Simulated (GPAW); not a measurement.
# How Cu3Au (Auricupride) absorbs and reflects light, part 2 of 2

Aim: the dielectric function of Cu3Au (Auricupride), and the optical constants that follow from it.

GPAW 26.7.0; DFT, PBE, plane-wave PAW (GPAW data sets), scalar-relativistic, RPA, optical limit.

So far. Step 2 (Ground state): There are states at the Fermi level within the smearing, so the occupations stay smeared and the carriers get a Drude term.

## Step 4: Dielectric function, RPA

Local fields let the induced charge screen the field inside the cell, which as a rule lowers ε, most along directions where the density is uneven.

This step: DFT, PBE, plane-wave PAW (GPAW data sets), scalar-relativistic, RPA, optical limit (GPAW 26.7.0).

df.py

```python
from gpaw.response.df import DielectricFunction

df = DielectricFunction('full.gpw', frequencies={'type': 'nonlinear', 'domega0': 0.03, 'omega2': 8},
                        ecut=50,
                        eta=0.15,
                        nbands=62,
                        rate=0.05,
                        txt='df.txt')
for direction in ['x']:
    df.get_dielectric_function(xc='RPA', direction=direction, filename=f'df_{direction}.csv')
```

Run with:

```sh
$ OMP_NUM_THREADS=1 python df.py
```

Numbers of over 12 decimals in the logs are rounded to 6 here.

The log of the run:

```text
Using integrator: PointIntegrator
NonLinearFrequencyDescriptor(from 0.000 to 54.791 eV, 477 points)
Nonperiodic BCs:  [False False False]
Using integrator: PointIntegrator
NonLinearFrequencyDescriptor(from 0.000 to 54.791 eV, 477 points)
Nonperiodic BCs:  [False False False]
Using integrator: PointIntegrator

Calculating chi0 body with:
    Ground state adapter containing:
    Number of spins: 1
    Number of kpoints: 1728
    Number of irreducible kpoints: 84
    Number of completely occupied states: 20
    Number of partially occupied states: 24

    Linear response parametrization:
    q_c: [0.0, 0.0, 0.0]
    Number of frequency points: 477
    Planewave cutoff: 50.0
    Number of bands: 62
    Number of planewaves: 33
    Broadening (eta): 0.15

Integrating chi0 body.

Symmetries of q_c:
    Direct symmetries (Uq -> q): 48
    Indirect symmetries (TUq -> q): 0
In total 48 allowed symmetries.

84 groups of equivalent kpoints. 95.138889% reduction.

Integral kind: spectral function

Calculating chi0 optical extensions with:
    Ground state adapter containing:
    Number of spins: 1
    Number of kpoints: 1728
    Number of irreducible kpoints: 84
    Number of completely occupied states: 20
    Number of partially occupied states: 24

    Linear response parametrization:
    Number of frequency points: 477
    Planewave cutoff: 50.0
    Number of bands: 62
    Number of planewaves: 33
    Broadening (eta): 0.15
Integrating chi0 head and wings.

Symmetries of q_c:
    Direct symmetries (Uq -> q): 48
    Indirect symmetries (TUq -> q): 0
In total 48 allowed symmetries.

84 groups of equivalent kpoints. 95.138889% reduction.

Integral kind: spectral function wings

Calculating drude chi0 with:
    Number of frequency points:477
    Plasma frequency decay rate: 0.05 eV

    Ground state adapter containing:
    Number of spins: 1
    Number of kpoints: 1728
    Number of irreducible kpoints: 84
    Number of completely occupied states: 20
    Number of partially occupied states: 24

Symmetries of q_c:
    Direct symmetries (Uq -> q): 48
    Indirect symmetries (TUq -> q): 0
In total 48 allowed symmetries.

84 groups of equivalent kpoints. 95.138889% reduction.

Integral kind: intraband
Plasma frequency:
[[6.07+0.j 0.  +0.j 0.  +0.j]
 [0.  +0.j 6.07+0.j 0.  +0.j]
 [0.  +0.j 0.  +0.j 6.07+0.j]]
```

Wall time 21 s (1 thread of Arm Neoverse V2, shared host); peak memory 0.28 GiB.

Some rows of df_x.csv (energy; Re and Im without local fields; Re and Im with them):

```text
0.000000, 15202.449427, 0.000000, 15200.889567, 0.000000
0.460735, -269.142733, 191.576470, -269.019909, 191.816555
0.943989, -73.063960, 24.257001, -73.090569, 24.248766
1.451455, -24.797463, 10.885488, -24.765768, 10.850598
1.984998, -10.581479, 7.959344, -10.621533, 7.949046
2.546682, -5.597444, 7.699152, -5.602094, 7.702170
3.138794, -2.371945, 7.786212, -2.370159, 7.820382
3.763875, -2.833245, 6.380204, -2.904435, 6.469773
4.424758, -1.600494, 5.342004, -1.749116, 5.357990
5.124608, -1.275025, 4.747592, -1.401615, 4.694703
5.866977, -1.048748, 3.716347, -1.105847, 3.635049
6.655862, -0.714110, 3.595567, -0.758630, 3.531283
7.495775, -0.915478, 3.127529, -0.922631, 3.077819
8.391833, -0.592697, 2.269358, -0.654279, 2.240402
9.349861, -0.195820, 2.144020, -0.229595, 2.100493
10.376517, -0.277194, 2.013868, -0.303551, 1.965834
11.479449, 0.201844, 1.904711, 0.161360, 1.846768
12.667487, 0.146298, 1.781462, 0.122926, 1.710032
13.950874, 0.063870, 1.606432, 0.060689, 1.538903
```

Sum at mesh points, not converged in k. The Im ε, E ∥ x by photon energy; read off at these points:

```
photon energy (eV)  Im ε, E ∥ x
               0.5          151
               1.0         20.1
               1.5         10.5
               2.0         7.95
               2.5         7.92
               3.0         7.57
               3.5         8.02
               4.0         6.35
               4.5         5.61
               5.0         4.52
               5.5         4.17
               6.0         3.73
               6.5         3.51
               7.0         3.42
               7.5         3.07
               8.0         2.62
               8.5         2.18
               9.0         2.26
               9.5         2.09
              10.0         2.03
              10.5         1.81
              11.0         1.64
              11.5         1.85
              12.0         1.68
              12.5         1.71
              13.0         1.67
              13.5         1.59
```

Values under 1 per cm are given as 1; sum at mesh points, not converged in k. Absorption coefficient, E ∥ x against photon energy:

photon energy (eV), log10 absorption coefficient, E ∥ x (1/cm) and a bar from the least value:
```
    0.492        5.9 #########
    1.010        5.9 #########
    1.486        5.9 ####
    1.985        5.8 
    2.508        5.9 #
    3.018        5.8 #
    3.510        5.9 #############
    3.980        5.9 #############
    4.516        6.0 ##############
    4.981        6.0 ###############
    5.515        6.0 ###################
    6.021        6.0 #################
    6.494        6.0 ###################
    6.985        6.0 #######################
    7.496        6.0 ########################
    8.026        6.0 #########################
    8.516        6.0 #####################
    9.023        6.0 #######################
    9.483        6.0 ######################
   10.026        6.0 #####################
   10.519        6.0 ########################
   11.029        6.0 ###################
   11.479        6.0 #######################
   12.023        6.0 ########################
   12.504        6.0 ##########################
   13.000        6.1 #############################
   13.512        6.1 ##############################
```

Sum at mesh points, not converged in k. The loss function −Im 1/ε at q → 0, E ∥ x by energy loss; read off at these points:

energy loss (eV), loss function −Im 1/ε at q → 0, E ∥ x and a bar:
```
     0.50      0.002 
     1.00      0.004 
     1.50      0.017 #
     2.00      0.047 ##
     2.50      0.082 ####
     3.00      0.119 ######
     3.50      0.104 #####
     4.00      0.135 ######
     4.50      0.163 ########
     5.00      0.196 #########
     5.50      0.205 ##########
     6.00      0.253 ############
     6.50      0.268 #############
     7.00      0.271 #############
     7.50      0.299 ##############
     8.00      0.340 ################
     8.50      0.430 #####################
     9.00      0.429 ####################
     9.50      0.472 #######################
     9.82      0.520 #########################
    10.00      0.493 ########################
    10.50      0.542 ##########################
    10.88      0.611 #############################
    11.00      0.609 #############################
    11.50      0.537 ##########################
    12.00      0.594 ############################
    12.50      0.582 ############################
    13.00      0.598 #############################
    13.50      0.627 ##############################
```

Sum at mesh points, not converged in k. Table of Im ε, E ∥ x by photon energy; read off at these points:

```
photon energy (eV)  without local fields  with local fields
               0.5                   151                151
               1.0                  20.1               20.1
               1.5                  10.5               10.5
               2.0                  7.96               7.95
               2.5                  7.93               7.92
               3.0                  7.55               7.57
               3.5                  7.94               8.02
               4.0                  6.28               6.35
               4.5                  5.60               5.61
               5.0                  4.57               4.52
               5.5                  4.24               4.17
               6.0                  3.80               3.73
               6.5                  3.57               3.51
               7.0                  3.48               3.42
               7.5                  3.12               3.07
               8.0                  2.63               2.62
               8.5                  2.22               2.18
               9.0                  2.32               2.26
               9.5                  2.14               2.09
              10.0                  2.09               2.03
              10.5                  1.85               1.81
              11.0                  1.67               1.64
              11.5                  1.91               1.85
              12.0                  1.74               1.68
              12.5                  1.78               1.71
              13.0                  1.74               1.67
              13.5                  1.66               1.59
```

Sum at mesh points, not converged in k. The reflectivity at normal incidence, E ∥ x by photon energy; read off at these points:

```
photon energy (eV)  reflectivity at normal incidence, E ∥ x (%)
               0.5                                         93.7
               1.0                                         93.0
               1.5                                         84.9
               2.0                                         71.5
               2.5                                         58.6
               3.0                                         46.3
               3.5                                         50.2
               4.0                                         45.8
               4.5                                         41.0
               5.0                                         39.4
               5.5                                         39.9
               6.0                                         33.5
               6.5                                         32.8
               7.0                                         33.4
               7.5                                         32.6
               8.0                                         32.5
               8.5                                         27.8
               9.0                                         25.8
               9.5                                         23.3
              10.0                                         20.2
              10.5                                         23.1
              11.0                                         17.7
              11.5                                         17.6
              12.0                                         17.6
              12.5                                         16.9
              13.0                                         17.8
              13.5                                         17.9
```

From ε follow the optical constants at some laser and lamp lines:

```
wavelength (nm)     n       k  R (%)    1/α
           1550  1.98  10.257   93.0  12 nm
            800  1.07   4.730   83.9  13 nm
            532  1.38   2.962   61.7  14 nm
            450  1.45   2.491   52.4  14 nm
            405  1.68   2.305   46.2  14 nm
            308  1.45   2.171   45.8  11 nm
            248  1.26   1.794   39.5  11 nm
```

In reflection the computed colour is faintly yellow: x = 0.336, y = 0.349, luminous reflectivity 64 %.

## Step 5: Results

In words: At this level (PBE, RPA) Cu3Au is a metal. The mesh is too coarse to trust the carriers' weight, the reflectivity or the colour to better than tens of per cent. In reflection the computed colour is faintly yellow: x = 0.336, y = 0.349, luminous reflectivity 64 %. The carriers' damping of 0.05 eV is typed, not computed; it shapes the response at the lowest energies. Spin-orbit coupling is left out although heavy atoms are present. In this version of GPAW the matrix elements of the optical limit are incomplete, which can lower ε − 1 by up to a tenth where first-row anions or d states rule, and shift it by more in d metals. GPAW's carrier term has the form −ωp²/(ω + i·rate)², which damps like twice the rate and fails at low energy, so the curves leave the lowest energies out. The sum runs over mesh points 0.14 Å⁻¹ apart with no interpolation, so peaks are partly noise of the mesh, and the Drude plasma energy, a sum over the Fermi surface, isn't converged.

[Machine, clock and banner lines and Python warnings are left out of the logs.]

[Logs are printed without paths, hosts, clocks, repeated set-up lines and the standing remarks that a program may print on its own settings, such as how far it seeks lower states.]

[Hosts, paths, dates, database ids (printed as entryN), source tags and the programs' standing remarks are cut or masked in the printed files.]
